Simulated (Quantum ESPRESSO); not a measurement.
# B K ELNES/XANES of YB2 (P6/mmm) from DFT, part 3 of 4

What does one-electron theory with a core hole give for the B K edge of YB2 (P6/mmm)?

Quantum ESPRESSO 7.5; X-ray absorption near-edge structure, plane-wave PAW LDA, one-electron final states by a Lanczos continued fraction.

So far. Step 2 (Ground state of the crystal): The mesh shows no gap, so the system is treated as a metal and the core electron is put at the Fermi level (neutral cell). Step 3 (Spectrum without a core hole, B atom 2): Main maxima below 24 eV (height): 0.4 eV (0.25), 7.8 eV (1.38), 9.1 eV (1.52), 11.2 eV (1.82), 12.4 eV (1.99), 14.2 eV (1.56) and 15.5 eV (1.55). A K edge sees empty p states on the absorber.

## 8. Spectrum with XCH, B atom 2

The Lanczos recursion gives the spectrum without computing empty bands; each polarisation needs a run of its own on the full k mesh. xe0 is set between filled and empty states, and states below it are cut, here at the Fermi level, which holds the excited electron. The file of filecore holds the core orbital, taken from the hole-free data set.

xspectra.in reads:

```
&input_xspectra
   calculation='xanes_dipole', edge='K'
   prefix='x', outdir='tmp', xiabs=2, xe0=12.0213
   xonly_plot=.false., x_save_file='xanes.sav'
   xniter=3000, xcheck_conv=20, xerror=0.005
   xcoordcrys=.false., xepsilon(1)=1, xepsilon(2)=0, xepsilon(3)=0
/
&plot
   xnepoint=413, xemin=-10, xemax=45, terminator=.true., cut_occ_states=.true.
   xgamma=0.4
/
&pseudos
   filecore='../B.wfc'
/
&cut_occ
   cut_desmooth=0.1, cut_stepl=0.05, cut_stepu=0.05, cut_ierror=1e-5
/
6 6 4 0 0 0
```

xspectra_1.in, as its differences from xspectra.in of step 8:

```diff
@@ -5,3 +5,3 @@
    xniter=3000, xcheck_conv=20, xerror=0.005
-   xcoordcrys=.false., xepsilon(1)=1, xepsilon(2)=0, xepsilon(3)=0
+   xcoordcrys=.false., xepsilon(1)=0, xepsilon(2)=0, xepsilon(3)=1
 /
```

The run is started by

```
$ OMP_NUM_THREADS=1 mpirun --oversubscribe --bind-to none -np 4 xspectra.x -nk 4 -in xspectra.in > xspectra.out
```

What it wrote:

```text
     [... banner and references ...]
Reading input_file

     calculation: xanes_dipole

     xepsilon  [cartesian coordinates]:   1.000000   0.000000   0.000000

     xonly_plot: FALSE
        => complete calculation: Lanczos + spectrum plot

     filecore (core-wavefunction file): ../B.wfc

     main plot parameters:
        cut_occ_states: TRUE
        gamma_mode:  constant
        -> using xgamma [eV]:  0.40
        xemin [eV]: -10.00
        xemax [eV]:  45.00
        xnepoint:  413
        xe0 [eV]:  12.021300 (energy zero read in input file)

     WARNING: variable ef_r is obsolete

                      Reading SCF save directory: x.save

     tmp/x.save/

     Exchange-correlation= PZ
                           (   1   1   0   0   0   0   0)

     G-vector sticks info

                           Getting the Fermi energy

     From SCF save directory:
        ehomo [eV]:   12.3078 (highest occupied level)
        elumo [eV]:   12.4025 (lowest occupied level)
        ef    [eV]:   12.3078

     -> ef (in eV) will be written in x_save_file

                           Energy zero of the spectrum

     -> ef will NOT be used as energy zero of the spectrum
       (because xe0 read in input file)

     G-vector sticks info

     bravais-lattice index     =            0
     lattice parameter (alat)  =      10.8150  a.u.
     unit-cell volume          =    1472.5731 (a.u.)^3
     number of atoms/cell      =           18
     number of atomic types    =            3
     number of electrons       =       103.00
     number of Kohn-Sham states=           64
     kinetic-energy cutoff     =      57.0000  Ry
     charge density cutoff     =     350.0000  Ry
     Exchange-correlation= PZ
                           (   1   1   0   0   0   0   0)

     celldm(1)=  10.814983  celldm(2)=   0.000000  celldm(3)=   0.000000
     celldm(4)=   0.000000  celldm(5)=   0.000000  celldm(6)=   0.000000

     crystal axes: (cart. coord. in units of alat)
               a(1) = (  -0.866025   0.500000   0.000000 )
               a(2) = (  -0.866025  -0.500000   0.000000 )
               a(3) = (   0.000000   0.000000   1.344215 )

     reciprocal axes: (cart. coord. in units 2 pi/alat)
               b(1) = ( -0.577350  1.000000  0.000000 )
               b(2) = ( -0.577350 -1.000000  0.000000 )
               b(3) = (  0.000000  0.000000  0.743929 )

     ../pp/Y.lda-spn-kjpaw.UPF
     Pseudo is Projector augmented-wave + core cor, Zval = 11.0
     Shape of augmentation charge: PSQ
     Using radial grid of 1223 points,  6 beta functions with:
                l(1) =   0
                l(2) =   0
                l(3) =   1
                l(4) =   1
                l(5) =   2
[...]
Q(r) pseudized with 0 coefficients

     ../pp/B.lda-n-kjpaw-1sch.UPF
     Pseudo is Projector augmented-wave + core cor, Zval =  4.0
     Shape of augmentation charge: PSQ
     Using radial grid of 1059 points,  4 beta functions with:
[...]
Q(r) pseudized with 0 coefficients

     ../pp/B.lda-n-kjpaw.UPF
     Pseudo is Projector augmented-wave + core cor, Zval =  3.0
     Shape of augmentation charge: PSQ
     Using radial grid of 1059 points,  4 beta functions with:
[...]
l(2) =   0
                l(3) =   1
                l(4) =   1
     Q(r) pseudized with 0 coefficients

     atomic species   valence    mass     pseudopotential
     Y                11.00     1.00000     Y ( 1.00)
     B0                4.00     1.00000     B ( 1.00)
     B                 3.00     1.00000     B ( 1.00)

     12 Sym. Ops. (no inversion) found

   Cartesian axes

     site n.     atom                  positions (alat units)
         1        Y      tau(   1) = (   0.0000000   0.0000000   0.0000000  )
         2        Y      tau(   2) = (  -0.5773503   0.0000000   0.0000000  )
         3        Y      tau(   3) = (   0.0000000   0.0000000   0.6721076  )
         4        Y      tau(   4) = (  -1.1547005   0.0000000   0.0000000  )
[...]
12        B      tau(  12) = (  -0.8660254   0.1666667   1.0081613  )
[...]
16        B      tau(  16) = (  -0.2886751  -0.1666667   0.3360538  )
        17        B      tau(  17) = (  -0.5773503   0.3333333   1.0081613  )
        18        B      tau(  18) = (  -0.2886751  -0.1666667   1.0081613  )

     number of k points=   144  Marzari-Vanderbilt smearing, width (Ry)=  0.0150

     Number of k-points >= 100: set verbosity='high' to print them.

     Dense  grid:   162801 G-vectors     FFT dimensions: (  72,  72,  90)

     Smooth grid:    85473 G-vectors     FFT dimensions: (  54,  54,  72)

     The potential is recalculated from file :
     tmp/x.save/charge-density

     Starting wfcs are  126 atomic wfcs
     Checking if some PAW data can be deallocated...

               Reading core wavefunction file for the absorbing atom

     ../B.wfc successfully read

                              Attributing the PAW radii
                     for the absorbing atom [units: Bohr radius]

        PAW proj 1: r_paw(l= 0)= 1.80  (1.5*r_cut)
        PAW proj 2: r_paw(l= 0)= 1.80  (1.5*r_cut)
        PAW proj 3: r_paw(l= 1)= 2.10  (1.5*r_cut)
        PAW proj 4: r_paw(l= 1)= 2.10  (1.5*r_cut)

        NB: The calculation will not necessary use all these r_paw values.
            - For a edge in the electric-dipole approximation,
              only the r_paw(l=1) values are used.
            - For a K edge in the electric-quadrupole approximation,
              only the r_paw(l=2) values are used.

            - For a L2 or L3 edge in the electric-quadrupole approximation,

              all projectors (s, p and d) are used.

                          Starting XANES calculation
                     in the electric dipole approximation

     Method of calculation based on the Lanczos recursion algorithm
        - STEP 1: Construction of a kpoint-dependent Lanczos basis,
          in which the Hamiltonian is tridiagonal (each 'iter'
          corresponds to the calculation of one more Lanczos vector)
        - STEP 2: Calculation of the cross-section as a continued fraction
          averaged over the k-points.

     ... Begin STEP 1 ...

        Radial transition matrix element(s) used in the calculation of the
        initial vector of the Lanczos basis (|tilde{phi}_abs> normalized)
        | For PAW proj. (l=1) #1: radial matrix element =   0.300745362
        | For PAW proj. (l=1) #2: radial matrix element =   0.371558985

NB: the    36 k-point are not all listed below because npool=  4
        |-------------------------------------------------------------
        ! k-point #     1:  ( 0.0000,  0.0000,  0.0000),  0.0139,   1
        |-------------------------------------------------------------
 okvan= T
        |   Norm of the initial Lanczos vector: 0.20578162E+00
        |   Estimated error at iter     20:   1.00513873
        |   Estimated error at iter     40:   0.31868577
        |   Estimated error at iter     60:   0.26392002
        |   Estimated error at iter     80:   0.39748603
        |   Estimated error at iter    100:   0.18496560
[...]
!   => CONVERGED at iter    340 with error=  0.00096219
        |-------------------------------------------------------------
        ! k-point #     2:  ( 0.0000,  0.0000,  0.1860),  0.0139,   1
        |-------------------------------------------------------------
 okvan= T
        |   Norm of the initial Lanczos vector: 0.20578145E+00
[...]
!   => CONVERGED at iter    480 with error=  0.00387882
        |-------------------------------------------------------------
     [... 33 further k-points ...]
        ! k-point #    36:  (-0.2887, -0.1667,  0.5579),  0.0139,   1
        |-------------------------------------------------------------
 okvan= T
        |   Norm of the initial Lanczos vector: 0.20578180E+00
[...]
|   Estimated error at iter    560:   0.00608589
        |   Estimated error at iter    580:   0.00801255
        |   Estimated error at iter    600:   0.00525323
        !   => CONVERGED at iter    620 with error=  0.00178080

     Results of STEP 1 successfully written in x_save_file
     x_save_file name:
     ->  xanes.sav
     x_save_file version:  2

     ... End STEP 1 ...

     ... Begin STEP 2 ...

     The spectrum is calculated using the following parameters:
        xe0 [eV]:   12.0213
        the occupied states are elimintate from the spectrum
        xemin [eV]: -10.00
        xemax [eV]:  45.00
        xnepoint:  413
        constant broadening parameter [eV]:    0.400
        Core level energy [eV]:  -188.0
         (from electron binding energy of neutral atoms in X-ray data booklet)

     Cross-section successfully written in xanes.dat

     ... End STEP 2 ...

                                END JOB XSpectra
```

The job ended after 11 min (4 MPI ranks of Arm Neoverse V1, shared host; peak memory 0.23 GiB; 43 min of CPU time).

The B K spectrum, B atom 2, excited-electron core hole (neutral cell) (energy from the energy zero of the input (xe0, at the border of filled and empty states); intensity scaled to a mean of 1 over the first 20 eV; the points at xe0, where the cut of filled states can leave a spike, are interpolated; polarised curves are means over the symmetry-equivalent atoms):

```tsv
E (eV)	isotropic	ε ⊥ c	ε ∥ c
-2.0	0.04	0.04	0.05
-1.5	0.05	0.04	0.06
-1.0	0.06	0.06	0.08
-0.5	0.09	0.08	0.13
0.0	0.19	0.14	0.27
0.5	0.26	0.19	0.39
1.0	0.30	0.22	0.47
1.5	0.38	0.28	0.58
2.0	0.66	0.45	1.08
2.5	0.88	0.70	1.25
3.0	0.91	0.91	0.91
3.5	0.91	0.97	0.78
4.0	1.01	1.10	0.84
4.5	1.16	1.23	1.04
5.0	1.40	1.35	1.51
5.5	1.59	1.50	1.77
6.0	1.80	1.64	2.11
6.5	1.99	1.84	2.29
7.0	1.97	1.93	2.06
7.5	1.77	1.69	1.92
8.0	1.64	1.65	1.62
8.5	1.69	1.87	1.35
9.0	1.66	2.01	0.94
9.5	1.71	2.19	0.75
10.0	1.56	1.93	0.83
10.5	1.75	2.17	0.92
11.0	1.41	1.64	0.94
11.5	1.07	1.22	0.78
12.0	1.02	1.14	0.78
12.5	1.01	1.19	0.64
13.0	0.92	1.13	0.51
13.5	0.90	1.15	0.42
14.0	0.75	0.95	0.37
14.5	0.69	0.84	0.38
15.0	0.65	0.75	0.43
15.5	0.65	0.72	0.49
16.0	0.64	0.69	0.54
16.5	0.50	0.47	0.57
17.0	0.43	0.37	0.56
17.5	0.42	0.35	0.56
18.0	0.40	0.30	0.58
18.5	0.42	0.26	0.74
19.0	0.44	0.27	0.77
19.5	0.43	0.29	0.71
20.0	0.42	0.31	0.65
20.5	0.46	0.35	0.68
21.0	0.52	0.37	0.81
21.5	0.66	0.47	1.02
22.0	0.79	0.70	0.97
22.5	0.87	0.76	1.07
23.0	0.87	0.79	1.03
23.5	0.81	0.70	1.04
24.0	0.84	0.78	0.96
24.5	0.86	0.84	0.88
25.0	0.73	0.69	0.80
25.5	0.61	0.55	0.74
26.0	0.47	0.43	0.56
26.5	0.40	0.39	0.43
27.0	0.38	0.39	0.36
27.5	0.43	0.44	0.41
28.0	0.47	0.50	0.40
28.5	0.54	0.61	0.39
29.0	0.62	0.68	0.49
29.5	0.56	0.58	0.51
30.0	0.50	0.46	0.58
30.5	0.52	0.41	0.76
31.0	0.56	0.41	0.85
31.5	0.51	0.41	0.71
32.0	0.49	0.44	0.60
```

Main maxima below 24 eV (height): 6.7 eV (2.05), 8.4 eV (1.70), 9.4 eV (1.73), 10.6 eV (1.76) and 22.8 eV (0.88). 

The total-energy difference is 189.96 eV. One term is added: -5.56 eV, since the hole is spin-paired here and a spin-polarised one costs that much less in the free atom (computed apart). The photon energy is then 184.40 eV. The functional leaves an error in such absolute values: in the free atom LDA prices this hole 2.2 eV below PBE (computed apart), and PBE is itself good to a few eV.

## 9. Another broadening

The final state's lifetime shortens with energy, so measured features broaden above the edge; the saved Lanczos coefficients are redrawn with a width that grows.

xspectra_plot.in reads:

```
&input_xspectra
   calculation='xanes_dipole', edge='K'
   prefix='x', outdir='tmp', xiabs=2, xe0=12.0213
   xonly_plot=.true., x_save_file='xanes.sav'
   xniter=3000, xcheck_conv=20, xerror=0.005
   xcoordcrys=.false., xepsilon(1)=1, xepsilon(2)=0, xepsilon(3)=0
/
&plot
   xnepoint=413, xemin=-10, xemax=45, terminator=.true., cut_occ_states=.true.
   gamma_mode='variable', gamma_energy(1)=4, gamma_energy(2)=25, gamma_value(1)=0.3, gamma_value(2)=2.5
/
&pseudos
   filecore='../B.wfc'
/
&cut_occ
   cut_desmooth=0.1, cut_stepl=0.05, cut_stepu=0.05, cut_ierror=1e-5
/
6 6 4 0 0 0
```

The run is started by

```
$ OMP_NUM_THREADS=1 xspectra.x -in xspectra_plot.in > xspectra_plot.out
```

What it wrote:

```text
     [... banner and references ...]
Reading input_file
     -------------------------------------------------------------------------

     calculation: xanes_dipole

     xonly_plot: TRUE
        => only the spectrum plot

     main plot parameters:
        cut_occ_states: TRUE
        gamma_mode:  variable
        -> first, constant up to point ( 4.00, 0.30) [eV]
        -> then, linear up to point (25.00, 2.50) [eV]
        -> finally, constant up to xemax
        xemin [eV]: -10.00
        xemax [eV]:  45.00
        xnepoint:  413
[...]
xemin [eV]: -10.00
        xemax [eV]:  45.00
        xnepoint:  413
        energy-dependent broadening parameter:
         -> first, constant up to point ( 4.00, 0.30) [eV]
         -> then, linear up to point (25.00, 2.50) [eV]
         -> finally, constant up to xemax
        Core level energy [eV]:  -188.0
         (from electron binding energy of neutral atoms in X-ray data booklet)

     Cross-section successfully written in xanes.dat

     -------------------------------------------------------------------------
                                END JOB XSpectra
     -------------------------------------------------------------------------
[key lines of the parts left out:]
Fermi level [eV]:  12.3078
```

The job ended after 4.8 s (1 MPI rank; peak memory 0.05 GiB).

With a Lorentzian half width 0.3 eV up to 4 eV, rising linearly to 2.5 eV at 25 eV, the maxima are 2.4 eV (0.93), 3.2 eV (0.94), 6.7 eV (1.90) and 23.1 eV (0.67).

## 10. Supercell with FCH, B atom 2

The holes are 5.7 Å apart. The excited electron is left out and a uniform background balances the charge.

Changed against the first core-hole run: core hole to FCH.

scf.in reads:

```
&control
   calculation='scf', prefix='x', pseudo_dir='../pp', outdir='tmp', tprnfor=.true.
/
&system
   ibrav=0, nat=18, ntyp=3, nbnd=63
   ecutwfc=57, ecutrho=350
   occupations='smearing', smearing='mv', degauss=0.015
   tot_charge=1
/
&electrons
   conv_thr=1.8e-07, electron_maxstep=120
   mixing_beta=0.5
/
ATOMIC_SPECIES
Y 1.0 Y.lda-spn-kjpaw.UPF
B0 1.0 B.lda-n-kjpaw-1sch.UPF
B 1.0 B.lda-n-kjpaw.UPF
CELL_PARAMETERS angstrom
  -4.95630000 2.86152114 0.00000000
  -4.95630000 -2.86152114 0.00000000
  0.00000000 0.00000000 7.69300000
ATOMIC_POSITIONS crystal
Y    0.00000000 0.00000000 0.00000000
Y    0.33333333 0.33333333 0.00000000
Y    0.00000000 0.00000000 0.50000000
Y    0.66666667 0.66666667 0.00000000
Y    0.33333333 0.33333333 0.50000000
Y    0.66666667 0.66666667 0.50000000
B0   0.00000000 0.66666667 0.25000000
B    0.33333333 0.00000000 0.25000000
B    0.00000000 0.66666667 0.75000000
B    0.66666667 0.33333333 0.25000000
B    0.33333333 0.00000000 0.75000000
B    0.66666667 0.33333333 0.75000000
B    0.33333333 0.66666667 0.25000000
B    0.66666667 0.00000000 0.25000000
B    0.33333333 0.66666667 0.75000000
B    0.00000000 0.33333333 0.25000000
B    0.66666667 0.00000000 0.75000000
B    0.00000000 0.33333333 0.75000000
K_POINTS automatic
5 5 4 0 0 0
```

The run is started by

```
$ OMP_NUM_THREADS=1 mpirun --oversubscribe --bind-to none -np 4 pw.x -nk 4 -in scf.in > scf.out
```

What it wrote:

```text
     [... banner and references ...]
[banner, memory and clock lines left out]
using ibrav=0 with symmetry is DISCOURAGED, use correct ibrav instead

     G-vector sticks info

     bravais-lattice index     =            0
     lattice parameter (alat)  =      10.8150  a.u.
     unit-cell volume          =    1472.5731 (a.u.)^3
     number of atoms/cell      =           18
     number of atomic types    =            3
     number of electrons       =       102.00
     number of Kohn-Sham states=           63
     kinetic-energy cutoff     =      57.0000  Ry
     charge density cutoff     =     350.0000  Ry
     scf convergence threshold =      1.8E-07
     mixing beta               =       0.5000
     number of iterations used =            8  plain     mixing
     Exchange-correlation= SLA  PZ   NOGX NOGC
                           (   1   1   0   0   0   0   0)

     celldm(1)=  10.814983  celldm(2)=   0.000000  celldm(3)=   0.000000
     celldm(4)=   0.000000  celldm(5)=   0.000000  celldm(6)=   0.000000

     crystal axes: (cart. coord. in units of alat)
               a(1) = (  -0.866025   0.500000   0.000000 )
               a(2) = (  -0.866025  -0.500000   0.000000 )
               a(3) = (   0.000000   0.000000   1.344215 )

     reciprocal axes: (cart. coord. in units 2 pi/alat)
               b(1) = ( -0.577350  1.000000  0.000000 )
               b(2) = ( -0.577350 -1.000000  0.000000 )
               b(3) = (  0.000000  0.000000  0.743929 )

     ../pp/Y.lda-spn-kjpaw.UPF
     Pseudo is Projector augmented-wave + core cor, Zval = 11.0
     Shape of augmentation charge: PSQ
     Using radial grid of 1223 points,  6 beta functions with:
[...]
End of self-consistent calculation

          k = 0.0000 0.0000 0.0000 ( 10673 PWs)   bands (ev):

   -29.0803 -29.0667 -28.9330 -28.9330 -28.9213 -28.9213  -9.6056  -9.4880
    -9.4794  -9.4794  -9.4705  -9.4361  -9.4282  -9.4282  -9.4201  -9.2632
    -9.2595  -9.2595  -9.0257  -9.0257  -8.7321  -8.7321  -8.7125  -8.7125
     1.0227   2.8098   4.2198   4.8852   4.8852   5.1316   5.7612   5.8667
     5.8667   5.9659   6.8129   6.8876   6.8876   8.5174   8.5174   9.8389
    10.8285  10.8533  10.8533  11.0032  11.0032  11.0933  11.2156  11.2245
    11.2269  11.2269  11.3048  12.0692  12.0692  14.4445  14.4445  14.8564
    14.8564  15.0337  15.0337  15.0373  15.1243  15.1437  16.7186

     [... bands of 14 further k-points ...]

     the Fermi energy is    11.9012 ev

!    total energy              =   -1785.13352389 Ry
     total all-electron energy =    -41157.629301 Ry
     estimated scf accuracy    <       0.00000001 Ry
     smearing contrib. (-TS)   =      -0.00040254 Ry
     internal energy E=F+TS    =   -1785.13312135 Ry

     The total energy is F=E-TS. E is the sum of the following terms:
     one-electron contribution =      -8.26970214 Ry
     hartree contribution      =      62.37353731 Ry
     xc contribution           =    -142.33066331 Ry
     ewald contribution        =    -482.53611679 Ry
     one-center paw contrib.   =   -1214.37017642 Ry

     convergence has been achieved in  11 iterations

     Forces acting on atoms (cartesian axes, Ry/au):

     atom    1 type  1   force =     0.01154750    0.00666695   -0.00306673
     atom    2 type  1   force =    -0.00000000   -0.01333391   -0.00306673
     atom    3 type  1   force =     0.01154750    0.00666695    0.00306673
[...]
atom   17 type  3   force =     0.00000000    0.00113044    0.00000000
     atom   18 type  3   force =    -0.00097899   -0.00056522    0.00000000

     Total force =     0.053255     Total SCF correction =     0.000169

     XML data file, charge density, pseudopotentials, collected wavefunctions
```

It took 97 s on 4 MPI ranks; peak memory 0.39 GiB; 6.5 min of CPU time.

Energy with the hole: -559978.074 eV, cores included.

(Part 3 of 4 ends here.)

[Banner, clock and machine lines of the logs are left out without a mark of their own.]

[Logs are printed without paths, hosts, clocks, repeated set-up lines and the standing remarks that a program may print on its own settings, such as how far it seeks lower states.]

[Hosts, paths, dates, database ids (printed as entryN), source tags and the programs' standing remarks are cut or masked in the printed files.]

[Lists of maxima count a maximum above −3 eV only where it reaches 4 % of the highest in the window and stands out from its surroundings by 2 % of it (1.5 % where it reaches 55 %); shoulders and weaker maxima are passed over, and of the rest the first, up to two pre-edge ones and the few strongest are named.]
